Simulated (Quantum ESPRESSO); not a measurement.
# Simulated XPS, UPS and emission spectra of AgI, part 3 of 14

What would valence photoemission of AgI look like, and what sets its shape? Spin–orbit coupling is left out of the bands throughout.

Quantum ESPRESSO 7.5; DFT, LDA, plane waves, ultrasoft GBRV pseudopotentials, scalar-relativistic.

So far, gap on the k-mesh (eV): step 2 (the base run: self-consistent run) 1.05.

The database entry behind the starting cell differs from later determinations by our own check (about 0.3 % short), so it need not match the best structure at ambient conditions.

### 4. Projected DOS and spectra

projwfc.x splits the states by atom and shell, which the spectra need, since each shell has its own cross section.

projwfc.in reads:

```
&projwfc
  prefix = 'pes'
  outdir = './tmp'
  filpdos = 'pes'
  ngauss = 0
  degauss = 0.00735
  DeltaE = 0.05
  Emin = -30.04
  Emax = 17.96
/
```

Started as:

```bash
$ OMP_NUM_THREADS=1 mpirun -n 4 projwfc.x -nk 4 -in projwfc.in > projwfc.out
```

Log:

```text
[banner, memory and clock lines left out]
Program PROJWFC v.7.5 starts

          URL

     ./tmp/pes.save/

     IMPORTANT: XC functional enforced from input :
     Exchange-correlation= PZ
                           (   1   1   0   0   0   0   0)
     Any further DFT definition will be discarded
     Please, verify this is what you really want

     G-vector sticks info

     Check: negative core charge=   -0.000003

     Gaussian broadening (read from input): ngauss,degauss=   0    0.007350

     Calling projwave ....

  Problem Sizes
  natomwfc =           17
  nbnd     =           21
  nkstot   =           72
  npwx     =         1980
  nkb      =           36

     Atomic states used for projection
     (read from pseudopotential files):

     state #   1: atom   1 (I  ), wfc  1 (l=0 m= 1)
     state #   2: atom   1 (I  ), wfc  2 (l=1 m= 1)
     state #   3: atom   1 (I  ), wfc  2 (l=1 m= 2)
     state #   4: atom   1 (I  ), wfc  2 (l=1 m= 3)
     state #   5: atom   2 (Ag ), wfc  1 (l=0 m= 1)
     state #   6: atom   2 (Ag ), wfc  2 (l=1 m= 1)
     state #   7: atom   2 (Ag ), wfc  2 (l=1 m= 2)
     state #   8: atom   2 (Ag ), wfc  2 (l=1 m= 3)
     state #   9: atom   2 (Ag ), wfc  3 (l=2 m= 1)
     state #  10: atom   2 (Ag ), wfc  3 (l=2 m= 2)
     state #  11: atom   2 (Ag ), wfc  3 (l=2 m= 3)
     state #  12: atom   2 (Ag ), wfc  3 (l=2 m= 4)
     state #  13: atom   2 (Ag ), wfc  3 (l=2 m= 5)
     state #  14: atom   2 (Ag ), wfc  4 (l=0 m= 1)
     state #  15: atom   2 (Ag ), wfc  5 (l=1 m= 1)
     state #  16: atom   2 (Ag ), wfc  5 (l=1 m= 2)
     state #  17: atom   2 (Ag ), wfc  5 (l=1 m= 3)

 k =   0.0000000000  0.0000000000  0.0000000000
==== e(   1) =   -85.06535 eV ====
     psi = 0.999*[#   5]
    |psi|^2 = 1.000
==== e(   2) =   -48.64364 eV ====
     psi = 0.333*[#   6]+0.333*[#   7]+0.333*[#   8]
    |psi|^2 = 1.000
==== e(   3) =   -48.64364 eV ====
     psi = 0.333*[#   6]+0.333*[#   7]+0.333*[#   8]
    |psi|^2 = 1.000
==== e(   4) =   -48.64364 eV ====
     psi = 0.333*[#   6]+0.333*[#   7]+0.333*[#   8]
    |psi|^2 = 1.000
==== e(   5) =    -7.56009 eV ====
     psi = 0.798*[#   1]+0.200*[#  14]
    |psi|^2 = 0.999
==== e(   6) =     1.09793 eV ====
     psi = 0.229*[#  10]+0.229*[#  11]+0.229*[#  13]+0.102*[#   2]+0.102*[#   3]
          +0.102*[#   4]+0.002*[#  15]+0.002*[#  16]+0.002*[#  17]
    |psi|^2 = 0.999
==== e(   7) =     1.09793 eV ====
     psi = 0.229*[#  10]+0.229*[#  11]+0.229*[#  13]+0.102*[#   2]+0.102*[#   3]
          +0.102*[#   4]+0.002*[#  15]+0.002*[#  16]+0.002*[#  17]
    |psi|^2 = 0.999
==== e(   8) =     1.09793 eV ====
     psi = 0.229*[#  10]+0.229*[#  11]+0.229*[#  13]+0.102*[#   2]+0.102*[#   3]
          +0.102*[#   4]+0.002*[#  15]+0.002*[#  16]+0.002*[#  17]
    |psi|^2 = 0.999
==== e(   9) =     2.26072 eV ====
     psi = 0.498*[#   9]+0.498*[#  12]
    |psi|^2 = 0.997
==== e(  10) =     2.26072 eV ====
     psi = 0.498*[#   9]+0.498*[#  12]
    |psi|^2 = 0.997
==== e(  11) =     5.41029 eV ====
     psi = 0.224*[#   2]+0.224*[#   3]+0.224*[#   4]+0.104*[#  10]+0.104*[#  11]
          +0.104*[#  13]+0.005*[#  15]+0.005*[#  16]+0.005*[#  17]
    |psi|^2 = 0.999
==== e(  12) =     5.41029 eV ====
     psi = 0.224*[#   2]+0.224*[#   3]+0.224*[#   4]+0.104*[#  10]+0.104*[#  11]
          +0.104*[#  13]+0.005*[#  15]+0.005*[#  16]+0.005*[#  17]
    |psi|^2 = 0.999
==== e(  13) =     5.41029 eV ====
     psi = 0.224*[#   2]+0.224*[#   3]+0.224*[#   4]+0.104*[#  10]+0.104*[#  11]
          +0.104*[#  13]+0.005*[#  15]+0.005*[#  16]+0.005*[#  17]
    |psi|^2 = 0.999
==== e(  14) =     6.45792 eV ====
     psi = 0.793*[#  14]+0.196*[#   1]
    |psi|^2 = 0.988
==== e(  15) =    11.03548 eV ====
     psi = 0.294*[#  15]+0.294*[#  16]+0.294*[#  17]+0.006*[#   2]+0.006*[#   3]
          +0.006*[#   4]
    |psi|^2 = 0.900
==== e(  16) =    11.03548 eV ====
     psi = 0.294*[#  15]+0.294*[#  16]+0.294*[#  17]+0.006*[#   2]+0.006*[#   3]
          +0.006*[#   4]
    |psi|^2 = 0.900
[...]
psi = 0.294*[#  15]+0.294*[#  16]+0.294*[#  17]+0.006*[#   2]+0.006*[#   3]
          +0.006*[#   4]
[...]
psi = 0.004*[#  14]+0.004*[#   1]
[...]
psi = 0.002*[#   9]+0.002*[#  12]
[...]
psi = 0.002*[#   9]+0.002*[#  12]
[...]
psi = 0.016*[#  15]+0.016*[#  16]+0.016*[#  17]
[...]
k =   0.0589255651  0.0589255651 -0.0589255651
[...]
psi = 0.998*[#   5]
[...]
psi = 0.333*[#   6]+0.333*[#   7]+0.333*[#   8]
[...]
psi = 0.333*[#   6]+0.333*[#   7]+0.333*[#   8]
[...]
psi = 0.333*[#   6]+0.333*[#   7]+0.333*[#   8]
[...]
psi = 0.792*[#   1]+0.181*[#  14]+0.008*[#  15]+0.008*[#  16]+0.008*[#  17]

[...]
psi = 0.221*[#  10]+0.221*[#  11]+0.221*[#  13]+0.107*[#   2]+0.107*[#   3]
          +0.107*[#   4]+0.012*[#  14]+0.001*[#  15]+0.001*[#  16]+0.001*[#  17]

[...]
psi = 0.228*[#  10]+0.228*[#  11]+0.228*[#  13]+0.102*[#   2]+0.102*[#   3]
          +0.102*[#   4]+0.002*[#  15]+0.002*[#  16]+0.002*[#  17]+0.002*[#   9]
          +0.002*[#  12]
[...]
psi = 0.228*[#  10]+0.228*[#  11]+0.228*[#  13]+0.102*[#   2]+0.102*[#   3]
          +0.102*[#   4]+0.002*[#  15]+0.002*[#  16]+0.002*[#  17]+0.002*[#   9]
          +0.002*[#  12]
[...]
psi = 0.495*[#   9]+0.495*[#  12]+0.002*[#  10]+0.002*[#  11]+0.002*[#  13]

[...]
psi = 0.495*[#   9]+0.495*[#  12]+0.002*[#  10]+0.002*[#  11]+0.002*[#  13]

[...]
psi = 0.174*[#   2]+0.174*[#   3]+0.174*[#   4]+0.109*[#  14]+0.105*[#  10]
          +0.105*[#  11]+0.105*[#  13]+0.034*[#   1]+0.005*[#  15]+0.005*[#  16]
          +0.005*[#  17]
[...]
+0.103*[#  13]+0.007*[#  15]+0.007*[#  16]+0.007*[#  17]+0.001*[#   9]
          +0.001*[#  12]
[...]
+0.103*[#  13]+0.007*[#  15]+0.007*[#  16]+0.007*[#  17]+0.001*[#   9]
          +0.001*[#  12]
[...]
+0.016*[#  15]+0.016*[#  16]+0.016*[#  17]+0.006*[#  10]+0.006*[#  11]
          +0.006*[#  13]
[...]
+0.012*[#   3]+0.012*[#   4]+0.003*[#   1]+0.001*[#   5]
[...]
+0.008*[#   4]
[...]
+0.008*[#   4]
[...]
psi = 0.011*[#  15]+0.011*[#  16]+0.011*[#  17]+0.004*[#  14]
[...]
k =   0.1178511302  0.1178511302 -0.1178511302
[...]
+0.018*[#   4]+0.003*[#  14]
[...]
psi = 0.006*[#  15]+0.006*[#  16]+0.006*[#  17]+0.004*[#  14]
[...]
+0.001*[#   3]+0.001*[#   4]
[...]
k =   0.2357022604  0.1178511302 -0.1178511302
[...]
psi = 0.994*[#   5]+0.001*[#  15]+0.001*[#  16]+0.001*[#  17]
[...]
+0.004*[#  17]+0.003*[#  14]
[...]
+0.002*[#  11]+0.002*[#  13]
[...]
+0.002*[#   3]+0.002*[#   4]
[...]
k =   0.2946278255  0.1767766953 -0.1767766953
[...]
psi = 0.994*[#   5]+0.001*[#  15]+0.001*[#  16]+0.001*[#  17]
[...]
+0.011*[#   9]+0.011*[#  12]+0.003*[#   1]+0.001*[#   5]
[...]
+0.005*[#  16]+0.005*[#  17]
[...]
+0.039*[#   4]+0.031*[#  14]+0.011*[#   1]+0.001*[#   9]
[...]
psi = 0.008*[#  14]+0.001*[#   1]
[...]
k =   0.3535533906  0.2357022604 -0.2357022604
[...]
psi = 0.995*[#   5]+0.001*[#   2]+0.001*[#   3]+0.001*[#   4]
[...]
k =  -0.2946278255 -0.4124789557  0.4124789557
[...]
psi = 0.995*[#   5]+0.001*[#   2]+0.001*[#   3]+0.001*[#   4]
[...]
k =  -0.2357022604 -0.3535533906  0.3535533906
[...]
psi = 0.995*[#   5]+0.001*[#   2]+0.001*[#   3]+0.001*[#   4]
[...]
k =  -0.1767766953 -0.2946278255  0.2946278255
[...]
psi = 0.994*[#   5]+0.001*[#   2]+0.001*[#   3]+0.001*[#   4]
[...]
k =  -0.1178511302 -0.2357022604  0.2357022604
[...]
psi = 0.994*[#   5]+0.001*[#  15]+0.001*[#  16]+0.001*[#  17]
[...]
psi = 0.994*[#   5]+0.001*[#  15]+0.001*[#  16]+0.001*[#  17]
[...]
psi = 0.006*[#  14]+0.002*[#   1]
[...]
psi = 0.499*[#   9]+0.499*[#  12]
[...]
psi = 0.001*[#   9]+0.001*[#  12]
[...]
psi = 0.004*[#  14]+0.003*[#   1]
[...]
k =   0.4124789557  0.1767766953 -0.1767766953
[...]
k =  -0.2357022604 -0.4714045208  0.4714045208
[...]
psi = 0.994*[#   5]+0.001*[#   2]+0.001*[#   3]+0.001*[#   4]
[...]
k =  -0.1767766953 -0.4124789557  0.4124789557
[...]
psi = 0.995*[#   5]+0.001*[#   2]+0.001*[#   3]+0.001*[#   4]
[...]
+0.003*[#   4]
[...]
k =  -0.1178511302 -0.3535533906  0.3535533906
[...]
psi = 0.994*[#   5]+0.001*[#   2]+0.001*[#   3]+0.001*[#   4]
[...]
+0.005*[#  17]
[...]
+0.027*[#  17]
[...]
+0.002*[#  13]
[...]
psi = 0.15
[... cut ...]
  16]+0.001*[#  17]
[...]
+0.013*[#  16]+0.013*[#  17]+0.003*[#   1]+0.001*[#   5]
[...]
k =  -0.2357022604 -0.4714045208  0.5892556510
[...]
psi = 0.994*[#   5]+0.001*[#   2]+0.001*[#   3]+0.001*[#   4]
[...]
+0.019*[#  16]+0.019*[#  17]+0.002*[#   1]+0.001*[#   5]
[...]
+0.002*[#  14]
[...]
+0.001*[#  10]+0.001*[#  11]+0.001*[#  13]+0.001*[#   5]
[...]
k =  -0.1767766953 -0.4124789557  0.5303300859
[...]
psi = 0.994*[#   5]+0.001*[#   2]+0.001*[#   3]+0.001*[#   4]
[...]
psi = 0.333*[#   6]+0.333*[#   7]+0.333*[#   8]
[...]
psi = 0.333*[#   6]+0.333*[#   7]+0.333*[#   8]
[...]
+0.037*[#  12]
[...]
+0.002*[#  13]+0.001*[#   9]+0.001*[#  12]+0.001*[#   5]
[...]
+0.002*[#  13]
[...]
k =  -0.1178511302 -0.3535533906  0.4714045208
[...]
psi = 0.994*[#   5]+0.001*[#   2]+0.001*[#   3]+0.001*[#   4]
[...]
psi = 0.333*[#   6]+0.333*[#   7]+0.333*[#   8]
[...]
psi = 0.333*[#   6]+0.333*[#   7]+0.333*[#   8]
[...]
psi = 0.333*[#   6]+0.333*[#   7]+0.333*[#   8]
[...]
+0.017*[#  16]+0.017*[#  17]
[...]
+0.001*[#  16]+0.001*[#  17]
[...]
+0.004*[#  14]+0.002*[#   2]+0.002*[#   3]+0.002*[#   4]
[...]
+0.010*[#  15]+0.010*[#  16]+0.010*[#  17]
[...]
+0.050*[#  17]+0.035*[#  14]+0.008*[#   1]
[...]
+0.036*[#  17]+0.002*[#  14]
[...]
+0.002*[#  13]+0.001*[#   5]
[...]
+0.051*[#   4]+0.019*[#  14]+0.006*[#   1]+0.004*[#  10]+0.004*[#  11]
          +0.004*[#  13]+0.001*[#   9]+0.001*[#  12]
[...]
+0.048*[#   2]+0.048*[#   3]+0.048*[#   4]+0.002*[#   5]+0.002*[#  10]
          +0.002*[#  11]+0.002*[#  13]
[...]
+0.047*[#   4]+0.012*[#  14]+0.010*[#   1]+0.003*[#  10]+0.003*[#  11]
          +0.003*[#  13]
[...]
+0.007*[#   2]+0.007*[#   3]+0.007*[#   4]
[...]
+0.003*[#   3]+0.003*[#   4]
[...]
psi = 0.005*[#  15]+0.005*[#  16]+0.005*[#  17]+0.003*[#   1]
[...]
+0.010*[#   3]+0.010*[#   4]+0.002*[#   1]
[...]
k =  -0.0589255651 -0.2946278255  0.4124789557
[...]
psi = 0.994*[#   5]+0.001*[#   2]+0.001*[#   3]+0.001*[#   4]
[...]
psi = 0.333*[#   6]+0.333*[#   7]+0.333*[#   8]
[...]
psi = 0.333*[#   6]+0.333*[#   7]+0.333*[#   8]
[...]
psi = 0.333*[#   6]+0.333*[#   7]+0.333*[#   8]
    |psi|^2 = 1.000
==== e(   5) =    -7.25552 eV ====
     psi = 0.784*[#   1]+0.053*[#  15]+0.053*[#  16]+0.053*[#  17]+0.035*[#  14]
          +0.007*[#  10]+0.007*[#  11]+0.007*[#  13]
    |psi|^2 = 0.999
==== e(   6) =     1.11276 eV ====
     psi = 0.158*[#   2]+0.158*[#   3]+0.158*[#   4]+0.111*[#  14]+0.083*[#  10]
          +0.083*[#  11]+0.083*[#  13]+0.045*[#   9]+0.045*[#  12]+0.024*[#  15]
          +0.024*[#  16]+0.024*[#  17]+0.002*[#   1]+0.001*[#   5]
    |psi|^2 = 0.998
==== e(   7) =     1.25731 eV ====
     psi = 0.162*[#  10]+0.162*[#  11]+0.162*[#  13]+0.122*[#   2]+0.122*[#   3]
          +0.122*[#   4]+0.044*[#  14]+0.042*[#   9]+0.042*[#  12]+0.006*[#  15]
          +0.006*[#  16]+0.006*[#  17]
    |psi|^2 = 0.998
==== e(   8) =     1.35648 eV ====
     psi = 0.190*[#  10]+0.190*[#  11]+0.190*[#  13]+0.110*[#   2]+0.110*[#   3]
          +0.110*[#   4]+0.025*[#   9]+0.025*[#  12]+0.014*[#  14]+0.011*[#  15]
          +0.011*[#  16]+0.011*[#  17]
    |psi|^2 = 0.998
==== e(   9) =     2.23845 eV ====
     psi = 0.407*[#   9]+0.407*[#  12]+0.058*[#  10]+0.058*[#  11]+0.058*[#  13]
          +0.002*[#  14]+0.001*[#   2]+0.001*[#   3]+0.001*[#   4]
    |psi|^2 = 0.996
==== e(  10) =     2.28927 eV ====
     psi = 0.384*[#   9]+0.384*[#  12]+0.072*[#  10]+0.072*[#  11]+0.072*[#  13]
          +0.004*[#  14]+0.002*[#   2]+0.002*[#   3]+0.002*[#   4]
    |psi|^2 = 0.997
==== e(  11) =     2.88926 eV ====
     psi = 0.233*[#  10]+0.233*[#  11]+0.233*[#  13]+0.064*[#  14]+0.053*[#   2]
          +0.053*[#   3]+0.053*[#   4]+0.020*[#   1]+0.012*[#   9]+0.012*[#  12]
          +0.011*[#  15]+0.011*[#  16]+0.011*[#  17]
    |psi|^2 = 0.998
==== e(  12) =     3.78044 eV ====
     psi = 0.140*[#   2]+0.140*[#   3]+0.140*[#   4]+0.097*[#  10]+0.097*[#  11]
          +0.097*[#  13]+0.052*[#  15]+0.052*[#  16]+0.052*[#  17]+0.047*[#   9]
          +0.047*[#  12]+0.027*[#  14]+0.007*[#   1]
    |psi|^2 =
```

It took 1.7 s on 4 MPI ranks of Intel Xeon Platinum 8488C (Sapphire Rapids), shared host; 5.6 s of CPU time.

This step gave:

```
zero of energy                                 : valence-band maximum
gap from the DOS mesh                          : 1.048 eV
share of occupied states in no projected shell : 0.002 of the occupied states in the window
```

The DOS has structure finer than the step of the table below, so its rows give means over 1 eV, whole bins alone (the curve runs from -14.7 to 10.2 eV). Peaks (eV: height): total -12.7: 6.96, -4.2: 11.3, -3.2: 16.4, 6.1: 2.98; Ag 4d -4.2: 6.41, -3.2: 16.2; I 5p -4.2: 4.14, -0.9: 1.51; I 5s -12.7: 5.49; Ag 5p -12.7: 1.08, 5.1: 1.09, 6.1: 1.91, 7.3: 0.996.

DOS against E, zero at the valence-band maximum; means over each step; values in states/eV/cell:

| E (eV) | total | Ag 4d | I 5p | I 5s | Ag 5p | Ag 5s |
| --- | --- | --- | --- | --- | --- | --- |
| -14 | 0 | 0 | 0 | 0 | 0 | 0 |
| -13 | 1.83 | 0.0377 | 0.00149 | 1.44 | 0.273 | 0.0773 |
| -12 | 0.166 | 0.00430 | 8.4e-5 | 0.131 | 0.0281 | 0.00231 |
| -11 | 0 | 0 | 0 | 0 | 0 | 0 |
| -10 | 0 | 0 | 0 | 0 | 0 | 0 |
| -9 | 0 | 0 | 0 | 0 | 0 | 0 |
| -8 | 0 | 0 | 0 | 0 | 0 | 0 |
| -7 | 0 | 0 | 0 | 0 | 0 | 0 |
| -6 | 0 | 0 | 0 | 0 | 0 | 0 |
| -5 | 0.362 | 0.130 | 0.177 | 7.2e-4 | 0.00945 | 0.0452 |
| -4 | 5.64 | 2.95 | 2.17 | 0.00246 | 0.212 | 0.295 |
| -3 | 5.23 | 4.94 | 0.132 | 0.0188 | 0.0540 | 0.0686 |
| -2 | 1.97 | 0.904 | 0.724 | 0.0208 | 0.241 | 0.0819 |
| -1 | 2.41 | 0.826 | 1.28 | 0.0130 | 0.245 | 0.0403 |
| 0 | 0.382 | 0.120 | 0.239 | 9.6e-4 | 0.0180 | 0.00310 |
| 1 | 0.0102 | 1.7e-4 | 0.00111 | 0.00169 | 4.6e-4 | 0.00665 |
| 2 | 0.133 | 0.00144 | 0.0203 | 0.0193 | 0.0183 | 0.0716 |
| 3 | 0.746 | 0.00523 | 0.102 | 0.0905 | 0.164 | 0.354 |
| 4 | 1.51 | 0.0176 | 0.245 | 0.103 | 0.436 | 0.565 |
| 5 | 1.29 | 0.0152 | 0.196 | 0.0286 | 0.725 | 0.163 |
| 6 | 2.03 | 0.0117 | 0.193 | 0.0460 | 1.25 | 0.0685 |
| 7 | 1.56 | 0.00936 | 0.172 | 0.0278 | 0.790 | 0.0545 |
| 8 | 1.01 | 0.00419 | 0.0783 | 0.00633 | 0.351 | 0.0241 |
| 9 | 1.83 | 0.00428 | 0.115 | 0.0174 | 0.485 | 0.0249 |

This run's widths, added to any smearing of the DOS itself: Gaussian 0.35 eV, Lorentzian 0.2 eV. Table of intensity by binding energy, zero at the valence-band maximum; values in % of the maximum within 13 eV:

| binding energy (eV) | 21.2 eV | 100 eV | 1486.7 eV | 5950 eV |
| --- | --- | --- | --- | --- |
| -1.0 | 0.732 | 0.515 | 0.503 | 0.751 |
| -0.5 | 1.34 | 0.890 | 0.868 | 1.38 |
| 0.0 | 5.83 | 3.44 | 3.34 | 6.09 |
| 0.5 | 19.8 | 11.5 | 11.2 | 20.9 |
| 1.0 | 32.8 | 19.9 | 19.3 | 34.6 |
| 1.5 | 34.4 | 22.6 | 21.9 | 36.1 |
| 2.0 | 26.9 | 19.9 | 19.4 | 27.8 |
| 2.5 | 27.7 | 25.4 | 25.1 | 26.5 |
| 3.0 | 89.7 | 89.5 | 89.4 | 77.3 |
| 3.5 | 40.2 | 37.0 | 36.8 | 36.0 |
| 4.0 | 88.9 | 66.2 | 64.9 | 88.4 |
| 4.5 | 52.7 | 37.0 | 35.8 | 55.1 |
| 5.0 | 6.47 | 4.70 | 4.56 | 6.70 |
| 5.5 | 2.17 | 1.66 | 1.62 | 2.21 |
| 6.0 | 1.19 | 0.942 | 0.918 | 1.22 |
| 6.5 | 0.776 | 0.625 | 0.607 | 0.812 |
| 7.0 | 0.551 | 0.455 | 0.439 | 0.598 |
| 7.5 | 0.414 | 0.352 | 0.336 | 0.475 |
| 8.0 | 0.324 | 0.287 | 0.270 | 0.402 |
| 8.5 | 0.261 | 0.245 | 0.226 | 0.362 |
| 9.0 | 0.215 | 0.220 | 0.197 | 0.348 |
| 9.5 | 0.180 | 0.210 | 0.179 | 0.362 |
| 10.0 | 0.154 | 0.216 | 0.174 | 0.413 |
| 10.5 | 0.133 | 0.248 | 0.186 | 0.531 |
| 11.0 | 0.116 | 0.336 | 0.232 | 0.801 |
| 11.5 | - | 0.599 | 0.380 | 1.56 |
| 12.0 | - | 2.06 | 1.22 | 5.69 |
| 12.5 | - | 23.1 | 13.4 | 65.1 |
| 13.0 | - | 12.0 | 6.91 | 33.8 |
| 13.5 | - | 1.22 | 0.727 | 3.38 |
| 14.0 | - | 0.444 | 0.276 | 1.18 |
| 14.5 | - | 0.246 | 0.160 | 0.626 |

Maxima picked by a test of local sharpness, so broad peaks and shoulders can be missing; peaks within 0.45 eV of a curve's cut are left out. Valence peaks, by row:

| photon energy (eV) | binding energy (eV) | height (% of the maximum within 13 eV) | main shell | its share (%) |
| --- | --- | --- | --- | --- |
| 21.2 | 4.15 | 99.57 | Ag 4d | 55.24 |
| 21.2 | 3.1 | 100 | Ag 4d | 96.61 |
| 21.2 | 1.4 | 34.7 | I 5p | 57.54 |
| 100 | 12.65 | 30.15 | I 5s | 94.44 |
| 100 | 4.15 | 73.02 | Ag 4d | 76.69 |
| 100 | 3.1 | 100 | Ag 4d | 98.36 |
| 100 | 1.55 | 22.63 | Ag 4d | 67.99 |
| 1487 | 12.65 | 17.49 | I 5s | 91.6 |
| 1487 | 4.15 | 71.44 | Ag 4d | 78.62 |
| 1487 | 3.1 | 100 | Ag 4d | 98.65 |
| 1487 | 1.55 | 21.99 | Ag 4d | 70.14 |
| 5950 | 12.65 | 85.04 | I 5s | 96.84 |
| 5950 | 4.15 | 100 | I 5p | 50.09 |
| 5950 | 3.1 | 85.56 | Ag 4d | 94.09 |
| 5950 | 1.35 | 36.45 | I 5p | 62.66 |

Shapes are the site's partial DOS without matrix elements, which overweights lines from ligand s bands. Intensity, Ag L-beta2 against emission energy less the core level's binding energy, zero at the valence-band maximum; read off at these points:

| emission energy less the core level's binding energy (eV) | intensity, Ag L-beta2 (% of the unpolarised maximum) |
| --- | --- |
| -14.50 | 1.72 |
| -14.00 | 1.96 |
| -13.50 | 2.25 |
| -13.00 | 2.56 |
| -12.50 | 2.82 |
| -12.00 | 2.99 |
| -11.50 | 3.18 |
| -11.00 | 3.46 |
| -10.50 | 3.85 |
| -10.00 | 4.38 |
| -9.50 | 5.06 |
| -9.00 | 5.95 |
| -8.50 | 7.12 |
| -8.00 | 8.68 |
| -7.50 | 10.8 |
| -7.00 | 13.9 |
| -6.50 | 18.4 |
| -6.00 | 25.3 |
| -5.50 | 36.0 |
| -5.00 | 51.6 |
| -4.50 | 70.6 |
| -4.00 | 88.1 |
| -3.50 | 98.6 |
| -3.28 | 100.0 |
| -3.00 | 98.0 |
| -2.50 | 86.1 |
| -2.00 | 70.0 |
| -1.50 | 55.6 |
| -1.00 | 43.6 |
| -0.50 | 33.4 |
| 0.00 | 24.8 |
| 0.50 | 18.3 |
| 1.00 | 13.7 |

Sums over each group's atoms; left-over states aren't shared out by site. Site centres, by row:

| group | element | shell | occupied states | centre of occupied part (eV) | centre up to the window's top (eV) |
| --- | --- | --- | --- | --- | --- |
| I1 | I | 5s | 1.631 | -12.31 | -9.38 |
| I1 | I | 5p | 4.722 | -2.732 | -1.091 |
| Ag2 | Ag | 5s | 0.6142 | -4.671 | 1.362 |
| Ag2 | Ag | 5p | 1.081 | -5.188 | 3.979 |
| Ag2 | Ag | 4d | 9.916 | -3.133 | -3.072 |

(Part 3 of 14 ends here.)

[Logs are printed without paths, hosts, clocks, repeated set-up lines and the standing remarks that a program may print on its own settings, such as how far it seeks lower states.]

[Hosts, paths, dates, database ids (printed as entryN), source tags and the programs' standing remarks are cut or masked in the printed files.]

[Maps of the electrostatic potential energy from the unnamed code leave out the sawtooth potential of an applied field or a dipole correction, so their vacuum need not be flat; work functions include it.]

[Peak lists hold at most the 14 tallest peaks of each spectrum; further lines can be left out.]
